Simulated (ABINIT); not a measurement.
# A GW chain in ABINIT: NaCoO2 (P6_3/mmc), part 2 of 3

How does a plane-wave GW calculation on NaCoO2 (P6_3/mmc) run from the first input to the gap?

ABINIT 10.8.3; LDA and many-body steps on it, plane waves. Known limits of the many-body steps: not at the basis limit; no spin polarisation; d states lean on the start; coarse k mesh.

So far. Step 2 (Ground state): The gap is indirect, with the least direct gap 0.009 eV higher.

**3. Bands along the symmetry lines**

Level of this step: DFT, LDA, plane waves, norm-conserving pseudopotentials (ABINIT).

The cheap functional maps the bands first; the places of the edges decide which points the dearer methods must see.

Input file run.abi:

```
acell 3*1.0 Angstrom
rprim 
  2.877190663968 0.000000000007 0.000000000000
  -1.438595331990 2.491720206524 0.000000000000
  0.000000000000 0.000000000000 10.389859300000
ntypat 3
znucl 11 27 8
natom 8
typat 1 1 2 2 3 3 3 3
xred 
  0.666666666667 0.333333333333 0.250000000000
  0.333333333333 0.666666666667 0.750000000000
  -0.000000000000 -0.000000000000 0.500000000000
  -0.000000000000 -0.000000000000 0.000000000000
  0.333333333333 0.666666666667 0.404821040000
  0.666666666667 0.333333333333 0.595178960000
  0.666666666667 0.333333333333 0.904821040000
  0.333333333333 0.666666666667 0.095178960000
pp_dirpath "pseudos"
pseudos "Na.upf, Co.upf, O.upf"
ecut 42
iscf -2
irdden 1
kptopt 0
nkpt 39
kpt 
  0.00000000 0.00000000 0.00000000
  0.12500000 0.00000000 0.00000000
  0.25000000 0.00000000 0.00000000
  0.37500000 0.00000000 0.00000000
  0.50000000 0.00000000 0.00000000
  0.45833333 0.08333333 0.00000000
  0.41666666 0.16666666 0.00000000
  0.37500000 0.25000000 0.00000000
  0.33333333 0.33333333 0.00000000
  0.25000000 0.25000000 0.00000000
  0.16666666 0.16666666 0.00000000
  0.08333333 0.08333333 0.00000000
  0.00000000 0.00000000 0.00000000
  0.00000000 0.00000000 0.12500000
  0.00000000 0.00000000 0.25000000
  0.00000000 0.00000000 0.37500000
  0.00000000 0.00000000 0.50000000
  0.12500000 0.00000000 0.50000000
  0.25000000 0.00000000 0.50000000
  0.37500000 0.00000000 0.50000000
  0.50000000 0.00000000 0.50000000
  0.45833333 0.08333333 0.50000000
  0.41666666 0.16666666 0.50000000
  0.37500000 0.25000000 0.50000000
  0.33333333 0.33333333 0.50000000
  0.25000000 0.25000000 0.50000000
  0.16666666 0.16666666 0.50000000
  0.08333333 0.08333333 0.50000000
  0.00000000 0.00000000 0.50000000
  0.50000000 0.00000000 0.50000000
  0.50000000 0.00000000 0.37500000
  0.50000000 0.00000000 0.25000000
  0.50000000 0.00000000 0.12500000
  0.50000000 -0.00000000 0.00000000
  0.33333333 0.33333333 0.50000000
  0.33333333 0.33333333 0.37500000
  0.33333333 0.33333333 0.25000000
  0.33333333 0.33333333 0.12500000
  0.33333333 0.33333333 0.00000000
istwfk *1
nband 45
nbdbuf 2
tolwfr 1e-08
nstep 40
prtwf 0
prtvol 0
indata_prefix "in"
outdata_prefix "out"
tmpdata_prefix "tmp"
```

The run is started by

```console
$ OMP_NUM_THREADS=1 mpirun -n 4 abinit run.abi > log
```

Numbers of over 12 decimals in the logs are rounded to 6 here.

What it wrote:

```text
.Version 10.8.3 of ABINIT. v10.8.2 released Aug 2026.

 Symmetries : space group P6_3/m m c (#194); Bravais hP (primitive hexag.)
[... echo of the input left out ...]
== DATASET  1 ==================================================================
-   mpi_nproc: 4, omp_nthreads: 1 (-1 if OMP is not activated)

--- !DatasetInfo
iteration_state: {dtset: 1, }
dimensions: {natom: 8, nkpt: 39, mband: 45, nsppol: 1, nspinor: 1, nspden: 1, mpw: 6582, }
cutoff_energies: {ecut:  42.0, pawecutdg:  -1.0, }
electrons: {nelect:   7.60000000E+01, charge:   0.00000000E+00, occopt:   1.00000000E+00, tsmear:   1.00000000E-02, }

 Real(R)+Recip(G) space primitive vectors, cartesian coordinates (Bohr,Bohr^-1):
 R(1)=  5.4371024  0.0000000  0.0000000  G(1)=  0.1839215  0.1061871  0.0000000
 R(2)= -2.7185512  4.7086688  0.0000000  G(2)=  0.0000000  0.2123743  0.0000000
 R(3)=  0.0000000  0.0000000 19.6339886  G(3)=  0.0000000  0.0000000  0.0509321
 Unit cell volume ucvol=  5.0265984E+02 bohr^3
 Angles (23,13,12)=  9.00000000E+01  9.00000000E+01  1.20000000E+02 degrees

 getcut: wavevector=  0.0000  0.0000  0.0000  ngfft=  32  32 120
         ecut(hartree)=     42.000   => boxcut(ratio)=   2.01740

--- Pseudopotential description ------------------------------------------------
- Na Generated using ONCVPSP code by D. R. Hamann
- 11.00000   9.00000  180309                  znucl, zion, pspdat
12 -1012 1 -1 1968                            pspcod,pspxc,lmax,lloc,mmax
     nproj     2     2     0
  pspatm : epsatm=    9.37365322
         --- l  ekb(1:nproj) -->
             0    2.664741   -0.674314
             1   -6.796556   -2.419774
 pspatm: atomic psp has been read  and splines computed

- Co Generated using ONCVPSP code by D. R. Hamann
- 27.00000  17.00000  201201                  znucl, zion, pspdat
12 -1012 2 -1 1372                            pspcod,pspxc,lmax,lloc,mmax
     nproj     2     2     2
  pspatm : epsatm=   18.92249474
         --- l  ekb(1:nproj) -->
             0    6.305136   -0.616846
[...]
pspatm: atomic psp has been read  and splines computed

- O Generated using ONCVPSP code by D. R. Hamann
-  8.00000   6.00000  201201                  znucl, zion, pspdat
12 -1012 2 -1 926                             pspcod,pspxc,lmax,lloc,mmax
     nproj     2     2     1
  pspatm : epsatm=    6.27558587
         --- l  ekb(1:nproj) -->
[...]
2   -1.033686
 pspatm: atomic psp has been read  and splines computed

--------------------------------------------------------------------------------

================================================================================
 prteigrs : about to open file out_EIG
 Non-SCF case, kpt    1 (  0.00000  0.00000  0.00000), residuals and eigenvalues=
  6.08E-09  2.39E-09  1.35E-09  2.01E-09  1.72E-09  3.55E-09  4.34E-09  3.06E-09
[...]
2.3110E-01  2.3110E-01  2.7956E-01  2.7956E-01  2.8528E-01  2.8528E-01
[...]
--- !ResultsGS
iteration_state: {dtset: 1, }
comment   : Summary of ground state results
lattice_vectors:
- [  5.4371024,   0.0000000,   0.0000000, ]
- [ -2.7185512,   4.7086688,   0.0000000, ]
- [  0.0000000,   0.0000000,  19.6339886, ]
lattice_lengths: [   5.43710,    5.43710,   19.63399, ]
lattice_angles: [ 90.000,  90.000, 120.000, ] # degrees, (23, 13, 12)
lattice_volume:   5.0265984E+02
convergence: {deltae:  0.000E+00, res2:  0.000E+00, residm:  9.995E-09, diffor:  0.000E+00, }
etotal    :  -4.63006970E+02
entropy   :   0.00000000E+00
fermie    :   2.39808820E-01
cartesian_stress_tensor: null
pressure_GPa: null
xred      :
- [  6.6667E-01,   3.3333E-01,   2.5000E-01, Na]
- [  3.3333E-01,   6.6667E-01,   7.5000E-01, Na]
- [  1.8504E-17,   1.8504E-17,   5.0000E-01, Co]
- [  1.8504E-17,   1.8504E-17,   8.3267E-17, Co]
- [  3.3333E-01,   6.6667E-01,   4.0482E-01,  O]
- [  6.6667E-01,   3.3333E-01,   5.9518E-01,  O]
- [  6.6667E-01,   3.3333E-01,   9.0482E-01,  O]
- [  3.3333E-01,   6.6667E-01,   9.5179E-02,  O]
cartesian_forces: null
force_length_stats: {min: null, max: null, mean: null, }

 Integrated electronic density in atomic spheres:
 ------------------------------------------------
 Atom  Sphere_radius  Integrated_density
[...]
================================================================================

 ----iterations are completed or convergence reached----

 Mean square residual over all n,k,spin=   46.939E-10; max=  99.954E-10
 reduced coordinates (array xred) for    8 atoms
[...]
0.666666666667      0.333333333333      0.904821040000
       0.333333333333      0.666666666667      0.095178960000

 cartesian coordinates (angstrom) at end:
    1      1.438595     0.830573     2.597465
    2     -4e-12     1.661147     7.792394
    3      0.000000     0.000000     5.194930
[...]
7      1.438595     0.830573     9.400963
    8     -4e-12     1.661147     0.988896
 length scales=  1.889726125908  1.889726125908  1.889726125908 bohr
              =  1.000000000000  1.000000000000  1.000000000000 angstroms
 prteigrs : about to open file out_EIG
 Eigenvalues (hartree) for nkpt=  39  k points:
 kpt#   1, nband= 45, wtk=  1.00000, kpt=  0.0000  0.0000  0.0000 (reduced coord)
[...]
kpt#   2, nband= 45, wtk=  1.00000, kpt=  0.1250  0.0000  0.0000 (reduced coord)
[...]
kpt#   3, nband= 45, wtk=  1.00000, kpt=  0.2500  0.0000  0.0000 (reduced coord)
[...]
kpt#  38, nband= 45, wtk=  1.00000, kpt=  0.3333  0.3333  0.1250 (reduced coord)
[...]
0.28507    0.28507    0.50531    0.51165    0.64157
 kpt#  39, nband= 45, wtk=  1.00000, kpt=  0.3333  0.3333  0.0000 (reduced coord)
[...]
0.01532    0.01705    0.07241    0.07241    0.07820    0.08157    0.08604    0.08604
   0.20464    0.20555    0.22782    0.22782    0.23110    0.23110    0.27956    0.27956
   0.28528    0.28528    0.50507    0.51194    0.64153

== END DATASET(S) ==============================================================
================================================================================

 -outvars: echo values of variables after computation  --------
            nband          45
             nkpt          39
          spgroup         194
 [... the other variables as echoed above ...]

 Calculation completed.
```

It took 45 s on 4 MPI ranks of Intel Xeon 6975P-C (Granite Rapids), shared host; peak memory 0.51 GiB.

Numbers from this step:

| Property | Result |
| --- | --- |
| gap | 0.6044 eV |
| k of the valence top | 0.0833, 0.0833, 0 |
| k of the conduction bottom | 0.25, 0, 0 |
| least direct gap | 0.6509 eV |

The gap is 0.604 eV, −0.059 eV from the run before at this level.

The electronic bands at the labelled points (eV, zero at the top of the highest filled band):

| point | band 35 | band 36 | band 37 | band 38 | band 39 | band 40 | band 41 | band 42 |
| --- | --- | --- | --- | --- | --- | --- | --- | --- |
| Γ | -1.23 | -1.23 | -0.29 | -0.08 | 1.73 | 1.73 | 1.76 | 1.76 |
| halfway | -0.51 | -0.50 | -0.21 | -0.05 | 0.60 | 1.03 | 1.51 | 1.52 |
| M | -0.63 | -0.63 | -0.35 | -0.32 | 1.19 | 1.42 | 1.63 | 1.65 |
| halfway | -0.54 | -0.49 | -0.33 | -0.26 | 1.17 | 1.26 | 1.34 | 1.37 |
| K | -0.33 | -0.33 | -0.24 | -0.24 | 1.07 | 1.07 | 1.23 | 1.23 |
| halfway | -0.49 | -0.36 | -0.27 | -0.18 | 0.80 | 1.10 | 1.13 | 1.30 |
| Γ | -1.23 | -1.23 | -0.29 | -0.08 | 1.73 | 1.73 | 1.76 | 1.76 |
| halfway | -1.23 | -1.23 | -0.25 | -0.10 | 1.73 | 1.73 | 1.76 | 1.76 |
| A | -1.23 | -1.23 | -0.16 | -0.16 | 1.75 | 1.75 | 1.75 | 1.75 |
| halfway | -0.50 | -0.50 | -0.14 | -0.14 | 0.82 | 0.82 | 1.52 | 1.52 |
| L | -0.63 | -0.63 | -0.34 | -0.34 | 1.30 | 1.30 | 1.64 | 1.64 |
| halfway | -0.52 | -0.52 | -0.29 | -0.29 | 1.25 | 1.25 | 1.32 | 1.32 |
| H | -0.33 | -0.33 | -0.25 | -0.25 | 1.15 | 1.15 | 1.15 | 1.15 |
| halfway | -0.43 | -0.43 | -0.22 | -0.22 | 0.91 | 0.91 | 1.25 | 1.25 |
| A | -1.23 | -1.23 | -0.16 | -0.16 | 1.75 | 1.75 | 1.75 | 1.75 |
| jump to L | -0.63 | -0.63 | -0.34 | -0.34 | 1.30 | 1.30 | 1.64 | 1.64 |
| halfway | -0.63 | -0.63 | -0.34 | -0.33 | 1.22 | 1.38 | 1.64 | 1.65 |
| M | -0.63 | -0.63 | -0.35 | -0.32 | 1.19 | 1.42 | 1.63 | 1.65 |
| jump to H | -0.33 | -0.33 | -0.25 | -0.25 | 1.15 | 1.15 | 1.15 | 1.15 |
| halfway | -0.33 | -0.33 | -0.25 | -0.25 | 1.10 | 1.10 | 1.21 | 1.21 |
| K | -0.33 | -0.33 | -0.24 | -0.24 | 1.07 | 1.07 | 1.23 | 1.23 |

**4. Empty states on the mesh, 3×3×1 mesh, 227 bands**

The sums over transitions need many empty states on a uniform mesh; this step solves for them.

Input file run.abi:

```
acell 3*1.0 Angstrom
rprim 
  2.877190663968 0.000000000007 0.000000000000
  -1.438595331990 2.491720206524 0.000000000000
  0.000000000000 0.000000000000 10.389859300000
ntypat 3
znucl 11 27 8
natom 8
typat 1 1 2 2 3 3 3 3
xred 
  0.666666666667 0.333333333333 0.250000000000
  0.333333333333 0.666666666667 0.750000000000
  -0.000000000000 -0.000000000000 0.500000000000
  -0.000000000000 -0.000000000000 0.000000000000
  0.333333333333 0.666666666667 0.404821040000
  0.666666666667 0.333333333333 0.595178960000
  0.666666666667 0.333333333333 0.904821040000
  0.333333333333 0.666666666667 0.095178960000
pp_dirpath "pseudos"
pseudos "Na.upf, Co.upf, O.upf"
ecut 42
ngkpt 3 3 1
nshiftk 1
shiftk 0 0 0
kptopt 1
chksymbreak 0
iscf -2
irdden 1
istwfk *1
nband 227
nbdbuf 20
tolwfr 1e-09
nstep 60
prtvol 0
indata_prefix "in"
outdata_prefix "out"
tmpdata_prefix "tmp"
```

The run is started by

```console
$ OMP_NUM_THREADS=1 mpirun -n 3 abinit run.abi > log
```

What it wrote:

```text
.Version 10.8.3 of ABINIT. v10.8.2 released Aug 2026.

 Symmetries : space group P6_3/m m c (#194); Bravais hP (primitive hexag.)
[... echo of the input left out ...]
== DATASET  1 ==================================================================
-   mpi_nproc: 3, omp_nthreads: 1 (-1 if OMP is not activated)

--- !DatasetInfo
iteration_state: {dtset: 1, }
dimensions: {natom: 8, nkpt: 3, mband: 227, nsppol: 1, nspinor: 1, nspden: 1, mpw: 6582, }
cutoff_energies: {ecut:  42.0, pawecutdg:  -1.0, }
electrons: {nelect:   7.60000000E+01, charge:   0.00000000E+00, occopt:   1.00000000E+00, tsmear:   1.00000000E-02, }

 Real(R)+Recip(G) space primitive vectors, cartesian coordinates (Bohr,Bohr^-1):
 R(1)=  5.4371024  0.0000000  0.0000000  G(1)=  0.1839215  0.1061871  0.0000000
 R(2)= -2.7185512  4.7086688  0.0000000  G(2)=  0.0000000  0.2123743  0.0000000
 R(3)=  0.0000000  0.0000000 19.6339886  G(3)=  0.0000000  0.0000000  0.0509321
 Unit cell volume ucvol=  5.0265984E+02 bohr^3
 Angles (23,13,12)=  9.00000000E+01  9.00000000E+01  1.20000000E+02 degrees

 getcut: wavevector=  0.0000  0.0000  0.0000  ngfft=  32  32 120
         ecut(hartree)=     42.000   => boxcut(ratio)=   2.01740

--- Pseudopotential description ------------------------------------------------
- Na Generated using ONCVPSP code by D. R. Hamann
- 11.00000   9.00000  180309                  znucl, zion, pspdat
12 -1012 1 -1 1968                            pspcod,pspxc,lmax,lloc,mmax
     nproj     2     2     0
  pspatm : epsatm=    9.37365322
         --- l  ekb(1:nproj) -->
             0    2.664741   -0.674314
             1   -6.796556   -2.419774
 pspatm: atomic psp has been read  and splines computed

- Co Generated using ONCVPSP code by D. R. Hamann
- 27.00000  17.00000  201201                  znucl, zion, pspdat
12 -1012 2 -1 1372                            pspcod,pspxc,lmax,lloc,mmax
     nproj     2     2     2
  pspatm : epsatm=   18.92249474
         --- l  ekb(1:nproj) -->
             0    6.305136   -0.616846
[...]
pspatm: atomic psp has been read  and splines computed

- O Generated using ONCVPSP code by D. R. Hamann
-  8.00000   6.00000  201201                  znucl, zion, pspdat
12 -1012 2 -1 926                             pspcod,pspxc,lmax,lloc,mmax
     nproj     2     2     1
  pspatm : epsatm=    6.27558587
         --- l  ekb(1:nproj) -->
[...]
2   -1.033686
 pspatm: atomic psp has been read  and splines computed

--------------------------------------------------------------------------------

================================================================================
 prteigrs : about to open file out_EIG
 Non-SCF case, kpt    1 (  0.00000  0.00000  0.00000), residuals and eigenvalues=
  8.23E-10  1.29E-10  2.04E-10  6.25E-10  1.45E-10  1.42E-10  9.13E-11  1.16E-10
  8.35E-11  9.99E-11  6.18E-10  6.57E-10  6.25E-10  7.43E-10  1.38E-10  5.03E-10
  8.34E-11  1.00E-10  8.08E-11  1.44E-10  2.94E-10  3.95E-10  5.05E-10  8.12E-10
[...]
-3.2304E+00 -3.2304E+00 -1.8964E+00 -1.8964E+00 -1.8964E+00 -1.8964E+00
 -1.8933E+00 -1.8933E+00 -1.6299E+00 -1.6299E+00 -6.2486E-01 -6.2342E-01
 -6.1586E-01 -6.1586E-01 -6.1586E-01 -6.1586E-01 -4.9237E-01 -4.8193E-01
[...]
3.5176E+00  3.5176E+00  3.5286E+00  3.5551E+00  3.5686E+00  3.5686E+00
  3.6077E+00  3.6077E+00  3.6204E+00  3.6205E+00  3.6261E+00  3.6262E+00
  3.6531E+00  3.6545E+00  3.6549E+00  3.6551E+00  3.6572E+00
 prteigrs : prtvol=0 or 1, do not print more k-points.

--- !ResultsGS
iteration_state: {dtset: 1, }
comment   : Summary of ground state results
lattice_vectors:
- [  5.4371024,   0.0000000,   0.0000000, ]
- [ -2.7185512,   4.7086688,   0.0000000, ]
- [  0.0000000,   0.0000000,  19.6339886, ]
lattice_lengths: [   5.43710,    5.43710,   19.63399, ]
lattice_angles: [ 90.000,  90.000, 120.000, ] # degrees, (23, 13, 12)
lattice_volume:   5.0265984E+02
convergence: {deltae:  0.000E+00, res2:  0.000E+00, residm:  9.781E-10, diffor:  0.000E+00, }
etotal    :  -4.63006970E+02
entropy   :   0.00000000E+00
fermie    :   2.39808820E-01
cartesian_stress_tensor: null
pressure_GPa: null
xred      :
- [  6.6667E-01,   3.3333E-01,   2.5000E-01, Na]
- [  3.3333E-01,   6.6667E-01,   7.5000E-01, Na]
- [  1.8504E-17,   1.8504E-17,   5.0000E-01, Co]
- [  1.8504E-17,   1.8504E-17,   8.3267E-17, Co]
- [  3.3333E-01,   6.6667E-01,   4.0482E-01,  O]
- [  6.6667E-01,   3.3333E-01,   5.9518E-01,  O]
- [  6.6667E-01,   3.3333E-01,   9.0482E-01,  O]
- [  3.3333E-01,   6.6667E-01,   9.5179E-02,  O]
cartesian_forces: null
force_length_stats: {min: null, max: null, mean: null, }

 Integrated electronic density in atomic spheres:
 ------------------------------------------------
 Atom  Sphere_radius  Integrated_density
[...]
================================================================================

 ----iterations are completed or convergence reached----

 Mean square residual over all n,k,spin=   40.066E-11; max=  97.809E-11
 reduced coordinates (array xred) for    8 atoms
[...]
0.333333333333      0.666666666667      0.095178960000

 cartesian coordinates (angstrom) at end:
    1      1.438595     0.830573     2.597465
    2     -4e-12     1.661147     7.792394
    3      0.000000     0.000000     5.194930
[...]
7      1.438595     0.830573     9.400963
    8     -4e-12     1.661147     0.988896
 length scales=  1.889726125908  1.889726125908  1.889726125908 bohr
              =  1.000000000000  1.000000000000  1.000000000000 angstroms
 prteigrs : about to open file out_EIG
 Eigenvalues (hartree) for nkpt=   3  k points:
 kpt#   1, nband=227, wtk=  0.11111, kpt=  0.0000  0.0000  0.0000 (reduced coord)
[...]
3.46746    3.51733    3.51758    3.51758    3.52861    3.55513    3.56860    3.56860
   3.60771    3.60773    3.62039    3.62046    3.62613    3.62617    3.65308    3.65446
   3.65488    3.65510    3.65718
 prteigrs : prtvol=0 or 1, do not print more k-points.

== END DATASET(S) ==============================================================
================================================================================

 -outvars: echo values of variables after computation  --------
            nband         227
             nkpt           3
          spgroup         194
 [... the other variables as echoed above ...]

 Calculation completed.
```

The job ended after 55 s (3 MPI ranks; peak memory 0.38 GiB).

This step gave:

| Item | Value |
| --- | --- |
| gap | 0.8289 eV |
| k of the valence top | 0, 0, 0 |
| k of the conduction bottom | 0.3333, 0, 0 |
| least direct gap | 0.9219 eV |
| k points computed | 3 |
| lowest point of the top converged band, above the valence top | 87.2661 eV |

On this mesh the gap is 0.829 eV. The earlier step found 0.663 eV, so this mesh misses an edge.

(Part 2 of 3 ends here.)

[Paths, hosts, dates, memory and timing lines, banners, echoed tables and standing remarks are left out of the program output.]

[Logs are printed without paths, hosts, clocks, repeated set-up lines and the standing remarks that a program may print on its own settings, such as how far it seeks lower states.]

[Runs of the session that timed out or met a known fault of the program may be left out.]

[Hosts, paths, dates, database ids (printed as entryN), source tags and the programs' standing remarks are cut or masked in the printed files.]

[G0W0 gaps are taken among the corrected bands and points alone; a level outside them can change the order at an edge.]

[Where the unnamed code stands beside ABINIT at settings called matched, ABINIT's density can come from a denser mesh and the files from another edition; pairs whose starting gaps differed by over 0.03 eV were left out, so agreement reads better than it is.]
